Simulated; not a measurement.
# Collinear magnetic orders of MnS

Wanted: the moments of MnS and the energy of each order that was tried.

Main program and level: unnamed code; PBEsol with U = 4 eV on Mn d; plane-wave spin-polarised DFT, collinear, PAW, self-consistent single point; PAW set soft_1.

Most raw output is cut from this account.

The database entry behind the starting cell differs from later determinations by our own check (an axis about 0.2 % short against later determinations), so it need not match the best structure at ambient conditions.

## (1) Set-up

The structure is cubic, space group Fm-3m (No. 225). The conventional cell has a = 5.209 Å, b = 5.209 Å, c = 5.209 Å, α = 90.00°, β = 90.00°, γ = 90.00°. Nearest to Mn lie 6 S at 2.60 Å. Nearest to S lie 6 Mn at 2.60 Å. Farther neighbours and most contacts between anions are not listed.

Structure file:

```cif
data_structure
_symmetry_space_group_name_H-M 'Fm-3m'
_symmetry_Int_Tables_number 225
_cell_length_a 5.2090
_cell_length_b 5.2090
_cell_length_c 5.2090
_cell_angle_alpha 90.000
_cell_angle_beta 90.000
_cell_angle_gamma 90.000
_cell_volume 141.34
loop_
_atom_site_label
_atom_site_type_symbol
_atom_site_symmetry_multiplicity
_atom_site_Wyckoff_symbol
_atom_site_fract_x
_atom_site_fract_y
_atom_site_fract_z
_atom_site_occupancy
Mn1 Mn 4 a 0.00000 0.00000 0.00000 1
S1 S 4 b 0.50000 0.00000 0.00000 1
```

## (2) Order 1, typed as ferro +

The density is converged from the given moments; the state reached depends on that start.

All moments start parallel, the simplest order.

File input.yaml:

```yaml
crystal:
  lattice:
    - [0.0, 2.6045, 2.6045]
    - [2.6045, 0.0, 2.6045]
    - [2.6045, 2.6045, 0.0]
  atoms:
    - { symbol: Mn, position: [0.0, 0.0, 0.0], spin: 4.5 }
    - { symbol: S, position: [0.5, 0.5, 0.5] }
magnetization:
  spin_polarized: true
kpoints:
  mp_grid: { grid: [10, 10, 10] }
hamiltonian:
  xc: pbesol
  hubbard:
    sites: [{ species: Mn, l: d, u_eff: 4.0 }]
    projectors: ortho-atomic
  pseudopotentials: { kind: paw, paw: { folder: soft_1 }, xc_functional: pbe }
scf:
  occupations: { method: fermi_dirac, width: 0.05 }
checkpoint:
  write: ground.run
  compress: false
  write_wavefunctions: false
  write_every: 100000
```

Command:

```console
$ dft run input.yaml --threads 4 --pin off --max-ram 8192MiB --backend cpu --events-out ev --progress --plain --runs-dir out
```

Wall time 1.3 s (4 threads of Arm Neoverse V1, shared host); peak memory 0.31 GiB.

Site moment by atom:

```csv
atom,site moment (μB)
Mn1,4.49
S2,0.11
```

The run ends ferromagnetic, with moments up to 4.49 μB.

## (3) Run 2 (antiferro q=(0,1/2,1/2) +−)

Wavevectors q are in fractions of the reciprocal vectors of the first cell as typed.

Opposed moments come next; the k mesh has the same density, so that energies compare.

The shells start from the occupation matrices of the lowest run so far, in the hope that the orders share one orbital state.

This order needs a doubled cell of 4 atoms.

File input.yaml:

```yaml
crystal:
  lattice:
    - [0.0, 2.6045, 2.6045]
    - [5.209, 0.0, 5.209]
    - [5.209, 2.6045, 2.6045]
  atoms:
    - { symbol: Mn, position: [0.0, 0.0, 0.0], spin: 4.5 }
    - { symbol: Mn, position: [0.0, 0.5, 0.0], spin: -4.5 }
    - { symbol: S, position: [0.5, 0.0, 0.5] }
    - { symbol: S, position: [0.5, 0.5, 0.5] }
magnetization:
  spin_polarized: true
kpoints:
  mp_grid: { grid: [10, 5, 10] }
hamiltonian:
  xc: pbesol
  hubbard:
    occupation_matrices:
      a0_more:
        matrix:
          - [0.9915, 0.0, 0.0, 0.0, 0.0]
          - [0.0, 0.9977, 0.0, 0.0, 0.0]
          - [0.0, 0.0, 0.9977, 0.0, 0.0]
          - [0.0, 0.0, 0.0, 0.9915, 0.0]
          - [0.0, 0.0, 0.0, 0.0, 0.9977]
      a0_less:
        matrix:
          - [0.106, 0.0, 0.0, 0.0, 0.0]
          - [0.0, 0.025, 0.0, 0.0, 0.0]
          - [0.0, 0.0, 0.025, 0.0, 0.0]
          - [0.0, 0.0, 0.0, 0.106, 0.0]
          - [0.0, 0.0, 0.0, 0.0, 0.025]
    sites:
      - { site: 0, l: d, u_eff: 4.0, starting_ns: [{ spin: up, occupation_matrix: a0_more }, { spin: down, occupation_matrix: a0_less }] }
      - { site: 1, l: d, u_eff: 4.0, starting_ns: [{ spin: up, occupation_matrix: a0_less }, { spin: down, occupation_matrix: a0_more }] }
    projectors: ortho-atomic
  pseudopotentials: { kind: paw, paw: { folder: soft_1 }, xc_functional: pbe }
scf:
  occupations: { method: fermi_dirac, width: 0.05 }
  lower_state_search: "off"
checkpoint:
  write: ground.run
  compress: false
  write_wavefunctions: false
  write_every: 100000
output:
  write_density: true
  write_potential: true
  elf: true
  volumetric_format: npy
```

Run time: 3 s. Hardware: 4 threads; peak memory 0.52 GiB; 11 s of CPU time.

Site moment by atom:

| atom | site moment (μB) |
| --- | --- |
| Mn1 | 4.47 |
| Mn2 | -4.47 |
| S3 | -0.04 |
| S4 | 0.04 |

The run ends antiferromagnetic, with moments up to 4.47 μB, 8.70 meV an atom below the first run in free energy.

## (4) Order 3, typed as antiferro q=(0,0,1/2) +−

A self-consistent run from these starting moments shows which magnetic state they lead to.

The shells start from the occupation matrices of the lowest run so far, in the hope that the orders share one orbital state.

This order needs a doubled cell of 4 atoms.

This run holds the same structure in another cell (b 7.367 → 3.683 Å, c 6.380 → 7.367 Å, α 30.0 → 60.0°, β 54.7 → 60.0°).

File input.yaml:

```yaml
crystal:
  lattice:
    - [0.0, 2.6045, 2.6045]
    - [2.6045, 0.0, 2.6045]
    - [5.209, 5.209, 0.0]
  atoms:
    - { symbol: Mn, position: [0.0, 0.0, 0.0], spin: 4.5 }
    - { symbol: Mn, position: [0.0, 0.0, 0.5], spin: -4.5 }
    - { symbol: S, position: [0.5, 0.5, 0.25] }
    - { symbol: S, position: [0.5, 0.5, 0.75] }
magnetization:
  spin_polarized: true
kpoints:
  mp_grid: { grid: [10, 10, 5] }
hamiltonian:
  xc: pbesol
  hubbard:
    occupation_matrices:
      a0_more:
        matrix:
          - [0.991, 0.0, 0.0, 0.0, 0.0]
          - [0.0, 0.9966, 0.0, 0.0, 0.0]
          - [0.0, 0.0, 0.9976, 0.0, 0.0]
          - [0.0, 0.0, 0.0, 0.9909, 0.0]
          - [0.0, 0.0, 0.0, 0.0, 0.9966]
      a0_less:
        matrix:
          - [0.1087, 0.0, 0.0, 0.0013, 0.0]
          - [0.0, 0.0274, 0.0, 0.0, 0.0]
          - [0.0, 0.0, 0.0257, 0.0, 0.0]
          - [0.0013, 0.0, 0.0, 0.1072, 0.0]
          - [0.0, 0.0, 0.0, 0.0, 0.0274]
    sites:
      - { site: 0, l: d, u_eff: 4.0, starting_ns: [{ spin: up, occupation_matrix: a0_more }, { spin: down, occupation_matrix: a0_less }] }
      - { site: 1, l: d, u_eff: 4.0, starting_ns: [{ spin: up, occupation_matrix: a0_less }, { spin: down, occupation_matrix: a0_more }] }
    projectors: ortho-atomic
  pseudopotentials: { kind: paw, paw: { folder: soft_1 }, xc_functional: pbe }
scf:
  occupations: { method: fermi_dirac, width: 0.05 }
  lower_state_search: "off"
checkpoint:
  write: ground.run
  compress: false
  write_wavefunctions: false
  write_every: 100000
```

It took 8.4 s on 4 threads; peak memory 0.98 GiB.

Site moment by atom:

```csv
atom,site moment (μB)
Mn1,4.41
Mn2,-4.41
S3,0.00
S4,0.00
```

The run ends antiferromagnetic, with moments up to 4.41 μB, 26.7 meV an atom below the first run in free energy.

## (5) Order 4, typed as antiferro q=(0,1/2,1/2) +−

The same order again, its shells started from the orbital state of the lowest run.

File input.yaml:

```yaml
crystal:
  lattice:
    - [0.0, 2.6045, 2.6045]
    - [5.209, 0.0, 5.209]
    - [5.209, 2.6045, 2.6045]
  atoms:
    - { symbol: Mn, position: [0.0, 0.0, 0.0], spin: 4.5 }
    - { symbol: Mn, position: [0.0, 0.5, 0.0], spin: -4.5 }
    - { symbol: S, position: [0.5, 0.0, 0.5] }
    - { symbol: S, position: [0.5, 0.5, 0.5] }
magnetization:
  spin_polarized: true
kpoints:
  mp_grid: { grid: [10, 5, 10] }
hamiltonian:
  xc: pbesol
  hubbard:
    occupation_matrices:
      a0_more:
        matrix:
          - [0.9899, 0.0002, 0.0002, 0.0, -0.0004]
          - [0.0002, 0.9968, 0.0, 0.0003, 0.0]
          - [0.0002, 0.0, 0.9968, -0.0003, 0.0]
          - [0.0, 0.0003, -0.0003, 0.9899, 0.0]
          - [-0.0004, 0.0, 0.0, 0.0, 0.9968]
      a0_less:
        matrix:
          - [0.1243, -0.0006, -0.0006, 0.0, 0.0011]
          - [-0.0006, 0.0265, 0.0, -0.001, 0.0]
          - [-0.0006, 0.0, 0.0265, 0.001, 0.0]
          - [0.0, -0.001, 0.001, 0.1243, 0.0]
          - [0.0011, 0.0, 0.0, 0.0, 0.0265]
    sites:
      - { site: 0, l: d, u_eff: 4.0, starting_ns: [{ spin: up, occupation_matrix: a0_more }, { spin: down, occupation_matrix: a0_less }] }
      - { site: 1, l: d, u_eff: 4.0, starting_ns: [{ spin: up, occupation_matrix: a0_less }, { spin: down, occupation_matrix: a0_more }] }
    projectors: ortho-atomic
  pseudopotentials: { kind: paw, paw: { folder: soft_1 }, xc_functional: pbe }
scf:
  occupations: { method: fermi_dirac, width: 0.05 }
  lower_state_search: "off"
checkpoint:
  write: ground.run
  compress: false
  write_wavefunctions: false
  write_every: 100000
```

Run time: 8.7 s. Hardware: 4 threads; peak memory 1 GiB; 33 s of CPU time.

The run ends antiferromagnetic, with moments up to 4.47 μB, 8.70 meV an atom below the first run in free energy.

It ends on the same state as the earlier run of this order.

## (6) Run 5 (ferro +)

The same order again, its shells started from the orbital state of the lowest run.

input.yaml: that of step 5 with these lines changed.

```diff
@@ -3,8 +3,6 @@
     - [0.0, 2.6045, 2.6045]
-    - [5.209, 0.0, 5.209]
-    - [5.209, 2.6045, 2.6045]
+    - [2.6045, 0.0, 2.6045]
+    - [2.6045, 2.6045, 0.0]
   atoms:
     - { symbol: Mn, position: [0.0, 0.0, 0.0], spin: 4.5 }
-    - { symbol: Mn, position: [0.0, 0.5, 0.0], spin: -4.5 }
-    - { symbol: S, position: [0.5, 0.0, 0.5] }
     - { symbol: S, position: [0.5, 0.5, 0.5] }
@@ -13,3 +11,3 @@
 kpoints:
-  mp_grid: { grid: [10, 5, 10] }
+  mp_grid: { grid: [10, 10, 10] }
 hamiltonian:
@@ -34,3 +32,2 @@
       - { site: 0, l: d, u_eff: 4.0, starting_ns: [{ spin: up, occupation_matrix: a0_more }, { spin: down, occupation_matrix: a0_less }] }
-      - { site: 1, l: d, u_eff: 4.0, starting_ns: [{ spin: up, occupation_matrix: a0_less }, { spin: down, occupation_matrix: a0_more }] }
     projectors: ortho-atomic
```

The job ended after 5.4 s (4 threads; peak memory 0.53 GiB).

The run ends ferromagnetic, with moments up to 4.49 μB.

It ends on the same state as the earlier run of this order.

## (7) The states side by side

Lowest of the starts tried; no proof of the ground state. Ranking, by row:

| typed order | final state | order kept | energy over the lowest (meV an atom) | energy (meV a magnetic atom) | largest moment (μB) | net moment (μB a cell) | atoms |
| --- | --- | --- | --- | --- | --- | --- | --- |
| antiferro q=(0,0,1/2) +- | antiferromagnetic | yes | 0 | 0 | 4.408 | 0 | 4 |
| antiferro q=(0,1/2,1/2) +- | antiferromagnetic | yes | 18 | 36 | 4.469 | 0 | 4 |
| ferro + | ferromagnetic | yes | 26.7 | 53.41 | 4.492 | 5 | 2 |

## (8) Do the couplings give these energies?

Couplings from a run on the lowest state (constrained moments), the nearest shells, then any above a tenth of the largest J:

| pair | distance (Å) | mean J (meV) | range within the shell (meV) |
| --- | --- | --- | --- |
| Mn–Mn | 3.68 | -0.610 | 0.056 |
| Mn–Mn | 5.21 | -2.48 | 0 |
| Mn–Mn | 6.38 | -0.105 | 0.022 |
| Mn–Mn | 7.37 | -0.247 | 0.017 |
| Mn–Mn | 8.24 | -0.0853 | 0 |
| Mn–Mn | 9.02 | -0.0234 | 0 |
| Mn–Mn | 9.75 | 5.7e-4 | 0 |
| Mn–Mn | 10.42 | 0.0197 | 0 |

With E = −Σ J e·e over ordered pairs, summed pair by pair out to 11.05 Å, the orders cost (meV a magnetic atom):

| typed order | self-consistent | from the couplings |
| --- | --- | --- |
| antiferro q=(0,0,1/2) +- | 0.0 | 0.0 |
| antiferro q=(0,1/2,1/2) +- | 36.0 | 26.1 |
| ferro + | 53.4 | 42.1 |

## (9) Outcome

```yaml
lowest_state_found: antiferromagnetic (typed antiferro q=(0,0,1/2) +−)
largest_site_moment_in_that_state: 4.41 μB
net_moment_a_cell_in_that_state: 0 μB
next_state: antiferromagnetic, 36.0 meV a magnetic atom higher
```

What this shows: Of the runs that finished, the antiferromagnetic state from the start «antiferro q=(0,0,1/2) +−» lies lowest, with moments up to 4.41 μB, 36 meV a magnetic atom below the next, another antiferromagnetic state. The moments on Mn change by no more than 2 % between the orders, so they keep their size. The couplings rank the orders as the self-consistent runs do; the largest miss is 11.3 meV, on an order at 53.4 meV.

**Limits.** Only 3 distinct collinear end states were compared; further patterns, canted and longer-period orders are not in the ranking. The cell is a database entry; whether it is the phase that this substance takes at low temperature was not checked, so the results belong to this structure alone. The program's own search for lower states was off in the run that this rests on.

[Logs and program files are shortened in this print: banners, set-up blocks, solver, clock and traceback lines can be left out without a mark of their own.]

[Logs are printed without paths, hosts, clocks, repeated set-up lines and the standing remarks that a program may print on its own settings, such as how far it seeks lower states.]

[Hosts, paths, dates, database ids (printed as entryN), source tags and the programs' standing remarks are cut or masked in the printed files.]

[Where a cell is said to come from a database of computed structures, the database is the Materials Project.]
